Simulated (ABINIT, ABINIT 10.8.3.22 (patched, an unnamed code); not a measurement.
# How the form of the self-energy moves the gap of Li2O (Fm-3m)

How much does the gap of Li2O (Fm-3m) depend on the approximation to the self-energy?

Calculated with ABINIT 10.8.3.22 (patched build); LDA and many-body steps on it, plane waves.

## Step 1: The starting structure

Symmetry: Fm-3m, No. 225, cubic system. Conventional cell: a = 4.610 Å, b = 4.610 Å, c = 4.610 Å, α = 90.00°, β = 90.00°, γ = 90.00°. Nearest to Li lie 4 O at 2.00 Å. Nearest to O lie 8 Li at 2.00 Å. Farther neighbours and most contacts between anions are not listed.

The cell and positions come from the Crystallography Open Database and are kept as given unless a step says otherwise.

## Step 2: Empty states on the mesh, 4×4×4 mesh, 85 bands

This step: ABINIT 10.8.3.22 (patched build); DFT, LDA, plane waves, norm-conserving pseudopotentials.

The sums over transitions need many empty states on a uniform mesh; this step solves for them.

Contents of run.abi:

```
acell 3*1.0 Angstrom
rprim 
  -0.000000000000 2.305000000000 2.305000000000
  2.305000000000 0.000000000000 2.305000000000
  2.305000000000 2.305000000000 -0.000000000000
ntypat 2
znucl 3 8
natom 3
typat 1 1 2
xred 
  0.250000000000 0.250000000000 0.250000000000
  0.750000000000 0.750000000000 0.750000000000
  0.000000000000 0.000000000000 0.000000000000
pp_dirpath "pseudos"
pseudos "Li.upf, O.upf"
ecut 36
ngkpt 4 4 4
nshiftk 1
shiftk 0 0 0
kptopt 1
chksymbreak 0
iscf -2
irdden 1
istwfk *1
nband 85
nbdbuf 6
tolwfr 1e-09
nstep 60
prtvol 0
indata_prefix "in"
outdata_prefix "out"
tmpdata_prefix "tmp"
```

Launch:

```bash
$ abinit run.abi > log
```

Numbers of over 12 decimals in the logs are rounded to 6 here.

The program printed:

```text
.Version 10.8.3.22 of ABINIT. v10.8.2 released Aug 2026.

 Symmetries : space group Fm -3 m (#225); Bravais cF (face-center cubic)
[... echo of the input left out ...]
== DATASET  1 ==================================================================
-   mpi_nproc: 1, omp_nthreads: -1 (-1 if OMP is not activated)

--- !DatasetInfo
iteration_state: {dtset: 1, }
dimensions: {natom: 3, nkpt: 8, mband: 85, nsppol: 1, nspinor: 1, nspden: 1, mpw: 1724, }
cutoff_energies: {ecut:  36.0, pawecutdg:  -1.0, }
[...]
3.77646    3.77646    3.86416    3.86416    3.86416    4.15636    4.15636    4.15636
   4.18304    4.44255    4.44255    4.52876    4.52876    4.52876    4.53340    4.53340
   4.53340    4.59619    4.59619    4.59620    4.60237
 prteigrs : prtvol=0 or 1, do not print more k-points.

== END DATASET(S) ==============================================================
================================================================================

 -outvars: echo values of variables after computation  --------
            nband          85
             nkpt           8
          spgroup         225
 [... the other variables as echoed above ...]

 Calculation completed.
```

The job ended after 25 s (1 MPI rank of Arm Neoverse V1, shared host; peak memory 0.07 GiB).

This step gave:

```
gap                                                           : 4.840 eV
k of the valence top                                          : 0, 0, 0
k of the conduction bottom                                    : 0.5, 0.5, 0
least direct gap                                              : 5.306 eV
k points computed                                             : 8
lowest point of the top converged band, above the valence top : 109.9971 eV
```

On this mesh the gap is 4.840 eV.

The density comes from a self-consistent run that is not shown.

## Step 3: Screening, 4×4×4 mesh, 35 bands, screening to 141.5 eV

The RPA dielectric matrix is built and inverted for each q.

This step: RPA screening on LDA, plane waves, norm-conserving pseudopotentials.

Changes to run.abi since step 2:

```diff
@@ -21,10 +21,11 @@
 chksymbreak 0
-iscf -2
-irdden 1
 istwfk *1
-nband 85
-nbdbuf 6
-tolwfr 1e-09
-nstep 60
-prtvol 0
+occopt 1
+irdwfk 1
+optdriver 3
+nband 35
+ecuteps 5.2
+inclvkb 2
+awtr 1
+symchi 1
 indata_prefix "in"
```

Launch:

```bash
$ abinit run.abi > log
```

The program printed:

```text
.Version 10.8.3.22 of ABINIT. v10.8.2 released Aug 2026.

 Symmetries : space group Fm -3 m (#225); Bravais cF (face-center cubic)
[... echo of the input left out ...]
== DATASET  1 ==================================================================
-   mpi_nproc: 1, omp_nthreads: -1 (-1 if OMP is not activated)

--- !DatasetInfo
iteration_state: {dtset: 1, }
dimensions: {natom: 3, nkpt: 8, mband: 35, nsppol: 1, nspinor: 1, nspden: 1, mpw: 1724, }
cutoff_energies: {ecut:  36.0, pawecutdg:  -1.0, }
electrons: {nelect:   1.20000000E+01, charge:   0.00000000E+00, occopt:   1.00000000E+00, tsmear:   1.00000000E-02, }

 SCREENING: Calculation of the susceptibility and dielectric matrices

 Based on a program developped by R.W. Godby, V. Olevano, G. Onida, and L. Reining.
 Incorporated in ABINIT by V. Olevano, G.-M. Rignanese, and M. Torrent.
.Using double precision arithmetic ; gwpc =  8

[... cell and pseudopotentials left out ...]
--------------------------------------------------------------------------------

 ==== K-mesh for the wavefunctions ====
 Number of points in the irreducible wedge :     8
[... list of points left out ...]
 Together with 48 symmetry operations and time-reversal symmetry
 yields    64 points in the full Brillouin Zone.

 ==== Q-mesh for the screening function ====
 Number of points in the irreducible wedge :     8
[... list of points left out ...]
 Together with 48 symmetry operations and time-reversal symmetry
 yields    64 points in the full Brillouin Zone.

 setmesh: FFT mesh size selected  =    24x   24x   24
          total number of points  =        13824

 vcoul_init : cutoff-mode = AUXILIARY_FUNCTION
 q-points for optical limit:   1
     1)      0.000010    0.000020    0.000030

- screening: taking advantage of time-reversal symmetry
- Maximum band index for partially occupied states nbvw = 6
- Remaining bands to be divided among processors   nbcw = 29
- Number of bands treated by each node ~29

 Number of electrons calculated from density =   12.0000; Expected =   12.0000
 average of density, n =  0.072601
 r_s =    1.4870
 omega_plasma =   25.9912 [eV]

 calculating chi0 at frequencies [eV] :
  1    0.000000E+00    0.000000E+00
  2    0.000000E+00    2.599121E+01

--------------------------------------------------------------------------------
  q-point number  1        q = ( 0.000000, 0.000000, 0.000000) [r.l.u.]
--------------------------------------------------------------------------------
[... chi0 elements left out ...]
 For q-point:  0.000010 0.000020 0.000030
  dielectric constant =   2.8325
  dielectric constant without local fields =   3.0831

  Average fulfillment of the sum rule on Im[epsilon] for q-point    1 :     48.61  [%]
[... wings left out ...]
  q-point number  2        q = ( 0.250000, 0.000000, 0.000000) [r.l.u.]
--------------------------------------------------------------------------------
[... chi0 elements left out ...]
  Average fulfillment of the sum rule on Im[epsilon] for q-point    2 :     68.05  [%]

 [... 6 further q-points ...]
```

The job ended after 8 s (1 MPI rank; peak memory 0.13 GiB).

This step gave:

* ε∞ with local fields, on this mesh, along the program's q direction: 2.833
* the same without local fields: 3.083
* plasma frequency: 25.99 eV
* plane waves in the screening matrix: 89

Local fields lower ε∞ by 8 %. On a Γ-centred mesh this coarse the value itself is usually too large, while a short band sum pulls it down.

## Step 4: G0W0, Godby-Needs plasmon pole

The self-energy is evaluated for the states that the input lists, and the levels follow from it, in one-shot runs by the linearised quasiparticle equation.

This step: G0W0 on LDA, plane waves, norm-conserving pseudopotentials.

Changes to run.abi since step 3:

```diff
@@ -24,8 +24,17 @@
 irdwfk 1
-optdriver 3
+optdriver 4
 nband 35
+gwcalctyp 0
+ecutsigx 36
+symsigma 1
+nkptgw 2
+kptgw 
+  0.0000000000 0.0000000000 0.0000000000
+  0.5000000000 0.5000000000 0.0000000000
+bdgw 
+  4 10
+  5 9
 ecuteps 5.2
-inclvkb 2
-awtr 1
-symchi 1
+irdscr 1
+ppmodel 1
 indata_prefix "in"
```

Launch:

```bash
$ abinit run.abi > log
```

The program printed:

```text
.Version 10.8.3.22 of ABINIT. v10.8.2 released Aug 2026.

 Symmetries : space group Fm -3 m (#225); Bravais cF (face-center cubic)
[... echo of the input left out ...]
== DATASET  1 ==================================================================
-   mpi_nproc: 1, omp_nthreads: -1 (-1 if OMP is not activated)

--- !DatasetInfo
iteration_state: {dtset: 1, }
dimensions: {natom: 3, nkpt: 8, mband: 35, nsppol: 1, nspinor: 1, nspden: 1, mpw: 1724, }
cutoff_energies: {ecut:  36.0, pawecutdg:  -1.0, }
electrons: {nelect:   1.20000000E+01, charge:   0.00000000E+00, occopt:   1.00000000E+00, tsmear:   1.00000000E-02, }

 SIGMA: Calculation of the GW corrections

 Based on a program developped by R.W. Godby, V. Olevano, G. Onida, and L. Reining.
 Incorporated in ABINIT by V. Olevano, G.-M. Rignanese, and M. Torrent.
.Using double precision arithmetic ; gwpc =  8

[... cell and pseudopotentials left out ...]
--------------------------------------------------------------------------------

 ==== K-mesh for the wavefunctions ====
 Number of points in the irreducible wedge :     8
[... list of points left out ...]
 Together with 48 symmetry operations and time-reversal symmetry
 yields    64 points in the full Brillouin Zone.

 ==== Q-mesh for screening function ====
 Number of points in the irreducible wedge :     8
[... list of points left out ...]
 Together with 48 symmetry operations and time-reversal symmetry
 yields    64 points in the full Brillouin Zone.

 vcoul_init : cutoff-mode = AUXILIARY_FUNCTION
 q-points for optical limit:   1
     1)      0.000010    0.000020    0.000030
 setmesh: FFT mesh size selected  =    36x   36x   36
          total number of points  =        46656

 Number of electrons calculated from density =   12.0000; Expected =   12.0000
 average of density, n =  0.072601
 r_s =    1.4870
 omega_plasma =   25.9912 [eV]

 === KS Band Gaps ===
  >>>> For spin  1
   Minimum direct gap =   5.3066 [eV], located at k-point      :   0.0000  0.0000  0.0000
   Fundamental gap    =   4.8404 [eV], Top of valence bands at :   0.0000  0.0000  0.0000
                                       Bottom of conduction at :   0.5000  0.5000  0.0000
 SIGMA fundamental parameters:
 PLASMON POLE MODEL  1
 number of plane-waves for SigmaX                 1687
 number of plane-waves for SigmaC and W             89
 number of plane-waves for wavefunctions          1687
 number of bands                                    35
 number of independent spin polarizations            1
 number of spinorial components                      1
 number of k-points in IBZ                           8
 number of q-points in IBZ                           8
 number of symmetry operations                      48
 number of k-points in BZ                           64
 number of q-points in BZ                           64
 number of frequencies for dSigma/dE                 9
 frequency step for dSigma/dE [eV]                0.25
 number of omega for Sigma on real axis              0
 max omega for Sigma on real axis  [eV]           0.00
 zcut for avoiding poles [eV]                     0.10

 EPSILON^-1 parameters (SCR file):
 dimension of the eps^-1 matrix on file             89
 dimension of the eps^-1 matrix used                89
 number of plane-waves for wavefunctions          1687
 number of bands                                    35
 number of q-points in IBZ                           8
 number of frequencies                               2
 number of real frequencies                          1
 number of imag frequencies                          1

 matrix elements of self-energy operator (all in [eV])

 Perturbative Calculation

--- !SelfEnergy_ee
iteration_state: {dtset: 1, }
kpoint     : [   0.000,    0.000,    0.000, ]
spin       : 1
KS_gap     :    5.307
QP_gap     :    7.714
Delta_QP_KS:    2.408
data: !SigmaeeData |
     Band     E0 <VxcDFT>   SigX SigC(E0)      Z dSigC/dE  Sig(E)    E-E0       E
        4   0.575 -19.074 -24.686   4.251   0.790  -0.265 -20.149  -1.076  -0.500
        5   0.575 -19.074 -24.686   4.251   0.790  -0.265 -20.149  -1.076  -0.500
        6   0.575 -19.074 -24.686   4.251   0.790  -0.265 -20.149  -1.076  -0.500
        7   5.882 -10.964  -6.079  -3.312   0.847  -0.180  -9.632   1.332   7.214
        8  12.234  -9.780  -3.533  -3.784   0.858  -0.166  -7.667   2.113  14.347
        9  12.234  -9.780  -3.533  -3.784   0.858  -0.166  -7.667   2.113  14.347
[...]
--- !SelfEnergy_ee
iteration_state: {dtset: 1, }
kpoint     : [   0.500,    0.500,    0.000, ]
spin       : 1
KS_gap     :    6.272
QP_gap     :    8.888
Delta_QP_KS:    2.615
data: !SigmaeeData |
     Band     E0 <VxcDFT>   SigX SigC(E0)      Z dSigC/dE  Sig(E)    E-E0       E
[...]
7   5.416  -8.711  -3.876  -3.274   0.859  -0.164  -7.369   1.342   6.758
        8  13.891 -12.976  -5.959  -4.215   0.813  -0.230 -10.698   2.278  16.169
        9  13.891 -12.976  -5.959  -4.215   0.813  -0.230 -10.698   2.278  16.169

== END DATASET(S) ==============================================================
================================================================================

 -outvars: echo values of variables after computation  --------
           etotal      0.0000000000E+00
            nband          35
             nkpt           8
          spgroup         225
 [... the other variables as echoed above ...]

 Calculation completed.
```

Elapsed: 4.2 s, on 1 MPI rank; peak memory 0.14 GiB.

This step gave:

```yaml
g0w0_gap_on_the_points_computed: 7.258 eV
starting_gap_on_the_mesh: 4.840 eV
k_of_the_valence_top: 0, 0, 0
k_of_the_conduction_bottom: 0.5, 0.5, 0
z_at_the_valence_top: 0.79
z_at_the_conduction_bottom: 0.859
least_direct_g0w0_gap_on_the_computed_points: 7.714 eV
```

The gap on the mesh goes from 4.84 eV to 7.26 eV, a correction of +2.42 eV.

## Step 5: G0W0, Hybertsen-Louie plasmon pole

Changes to run.abi since step 4:

```diff
@@ -38,3 +38,3 @@
 irdscr 1
-ppmodel 1
+ppmodel 2
 indata_prefix "in"
```

Launch:

```bash
$ abinit run.abi > log
```

The program printed:

```text
.Version 10.8.3.22 of ABINIT. v10.8.2 released Aug 2026.

 Symmetries : space group Fm -3 m (#225); Bravais cF (face-center cubic)
[... echo of the input left out ...]
== DATASET  1 ==================================================================
-   mpi_nproc: 1, omp_nthreads: -1 (-1 if OMP is not activated)

--- !DatasetInfo
iteration_state: {dtset: 1, }
dimensions: {natom: 3, nkpt: 8, mband: 35, nsppol: 1, nspinor: 1, nspden: 1, mpw: 1724, }
cutoff_energies: {ecut:  36.0, pawecutdg:  -1.0, }
electrons: {nelect:   1.20000000E+01, charge:   0.00000000E+00, occopt:   1.00000000E+00, tsmear:   1.00000000E-02, }

 SIGMA: Calculation of the GW corrections

 Based on a program developped by R.W. Godby, V. Olevano, G. Onida, and L. Reining.
 Incorporated in ABINIT by V. Olevano, G.-M. Rignanese, and M. Torrent.
.Using double precision arithmetic ; gwpc =  8

[... cell and pseudopotentials left out ...]
--------------------------------------------------------------------------------

 ==== K-mesh for the wavefunctions ====
 Number of points in the irreducible wedge :     8
[... list of points left out ...]
 Together with 48 symmetry operations and time-reversal symmetry
 yields    64 points in the full Brillouin Zone.

 ==== Q-mesh for screening function ====
 Number of points in the irreducible wedge :     8
[... list of points left out ...]
 Together with 48 symmetry operations and time-reversal symmetry
 yields    64 points in the full Brillouin Zone.

 vcoul_init : cutoff-mode = AUXILIARY_FUNCTION
 q-points for optical limit:   1
     1)      0.000010    0.000020    0.000030
 setmesh: FFT mesh size selected  =    36x   36x   36
          total number of points  =        46656

 Number of electrons calculated from density =   12.0000; Expected =   12.0000
[...]
number of omega for Sigma on real axis              0
 max omega for Sigma on real axis  [eV]           0.00
 zcut for avoiding poles [eV]                     0.10

 EPSILON^-1 parameters (SCR file):
 dimension of the eps^-1 matrix on file             89
 dimension of the eps^-1 matrix used                89
 number of plane-waves for wavefunctions          1687
 number of bands                                    35
 number of q-points in IBZ                           8
 number of frequencies                               2
 number of real frequencies                          1
 number of imag frequencies                          1

 matrix elements of self-energy operator (all in [eV])

 Perturbative Calculation

--- !SelfEnergy_ee
iteration_state: {dtset: 1, }
kpoint     : [   0.000,    0.000,    0.000, ]
spin       : 1
KS_gap     :    5.307
QP_gap     :    8.010
Delta_QP_KS:    2.703
data: !SigmaeeData |
     Band     E0 <VxcDFT>   SigX SigC(E0)      Z dSigC/dE  Sig(E)    E-E0       E
        4   0.575 -19.074 -24.686   3.851   0.850  -0.177 -20.570  -1.497  -0.921
        5   0.575 -19.074 -24.686   3.851   0.850  -0.177 -20.570  -1.497  -0.921
        6   0.575 -19.074 -24.686   3.851   0.850  -0.177 -20.570  -1.497  -0.921
[...]
--- !SelfEnergy_ee
iteration_state: {dtset: 1, }
kpoint     : [   0.500,    0.500,    0.000, ]
spin       : 1
KS_gap     :    6.272
QP_gap     :    9.207
Delta_QP_KS:    2.935
data: !SigmaeeData |
     Band     E0 <VxcDFT>   SigX SigC(E0)      Z dSigC/dE  Sig(E)    E-E0       E
[...]
8  13.891 -12.976  -5.959  -4.205   0.884  -0.131 -10.489   2.486  16.378
        9  13.891 -12.976  -5.959  -4.205   0.884  -0.131 -10.489   2.486  16.378

== END DATASET(S) ==============================================================
================================================================================

 -outvars: echo values of variables after computation  --------
           etotal      0.0000000000E+00
            nband          35
             nkpt           8
          spgroup         225
 [... the other variables as echoed above ...]

 Calculation completed.
```

Wall time 4.1 s (1 MPI rank); peak memory 0.14 GiB.

Numbers from this step:

- G0W0 gap on the points computed: 7.523 eV
- starting gap on the mesh: 4.840 eV
- k of the valence top: 0, 0, 0
- k of the conduction bottom: 0.5, 0.5, 0
- Z at the valence top: 0.85
- Z at the conduction bottom: 0.897
- least direct G0W0 gap on the computed points: 8.009 eV

Against G0W0 in ABINIT (4×4×4 mesh, 35 bands, screening to 141.5 eV, Godby-Needs plasmon pole), the gap moves by +0.265 eV.

## Step 6: G0W0, von der Linden-Horsch plasmon pole

Changes to run.abi since step 5:

```diff
@@ -38,3 +38,3 @@
 irdscr 1
-ppmodel 2
+ppmodel 3
 indata_prefix "in"
```

Launch:

```bash
$ abinit run.abi > log
```

The program printed:

```text
.Version 10.8.3.22 of ABINIT. v10.8.2 released Aug 2026.

 Symmetries : space group Fm -3 m (#225); Bravais cF (face-center cubic)
[... echo of the input left out ...]
== DATASET  1 ==================================================================
-   mpi_nproc: 1, omp_nthreads: -1 (-1 if OMP is not activated)

--- !DatasetInfo
iteration_state: {dtset: 1, }
dimensions: {natom: 3, nkpt: 8, mband: 35, nsppol: 1, nspinor: 1, nspden: 1, mpw: 1724, }
cutoff_energies: {ecut:  36.0, pawecutdg:  -1.0, }
[...]
Band     E0 <VxcDFT>   SigX SigC(E0)      Z dSigC/dE  Sig(E)    E-E0       E
[...]
8  13.891 -12.976  -5.959  -4.221   0.887  -0.128 -10.497   2.479  16.370
        9  13.891 -12.976  -5.959  -4.221   0.887  -0.128 -10.497   2.479  16.370

== END DATASET(S) ==============================================================
================================================================================

 -outvars: echo values of variables after computation  --------
           etotal      0.0000000000E+00
            nband          35
             nkpt           8
          spgroup         225
 [... the other variables as echoed above ...]

 Calculation completed.
```

The job ended after 3 s (1 MPI rank; peak memory 0.14 GiB).

This step gave:

```
G0W0 gap on the points computed              : 7.285 eV
starting gap on the mesh                     : 4.840 eV
k of the valence top                         : 0, 0, 0
k of the conduction bottom                   : 0.5, 0.5, 0
least direct G0W0 gap on the computed points : 7.839 eV
```

Against G0W0 in ABINIT (4×4×4 mesh, 35 bands, screening to 141.5 eV, Godby-Needs plasmon pole), the gap moves by +0.027 eV.

(Part 1 of 2 ends here.)

[Paths, hosts, dates, memory and timing lines, banners, echoed tables and standing remarks are left out of the program output.]

[Logs are printed without paths, hosts, clocks, repeated set-up lines and the standing remarks that a program may print on its own settings, such as how far it seeks lower states.]

[Runs of the session that timed out or met a known fault of the program may be left out.]

[Hosts, paths, dates, database ids (printed as entryN), source tags and the programs' standing remarks are cut or masked in the printed files.]

[G0W0 gaps are taken among the corrected bands and points alone; a level outside them can change the order at an edge.]

[Where the unnamed code stands beside ABINIT at settings called matched, ABINIT's density can come from a denser mesh and the files from another edition; pairs whose starting gaps differed by over 0.03 eV were left out, so agreement reads better than it is.]
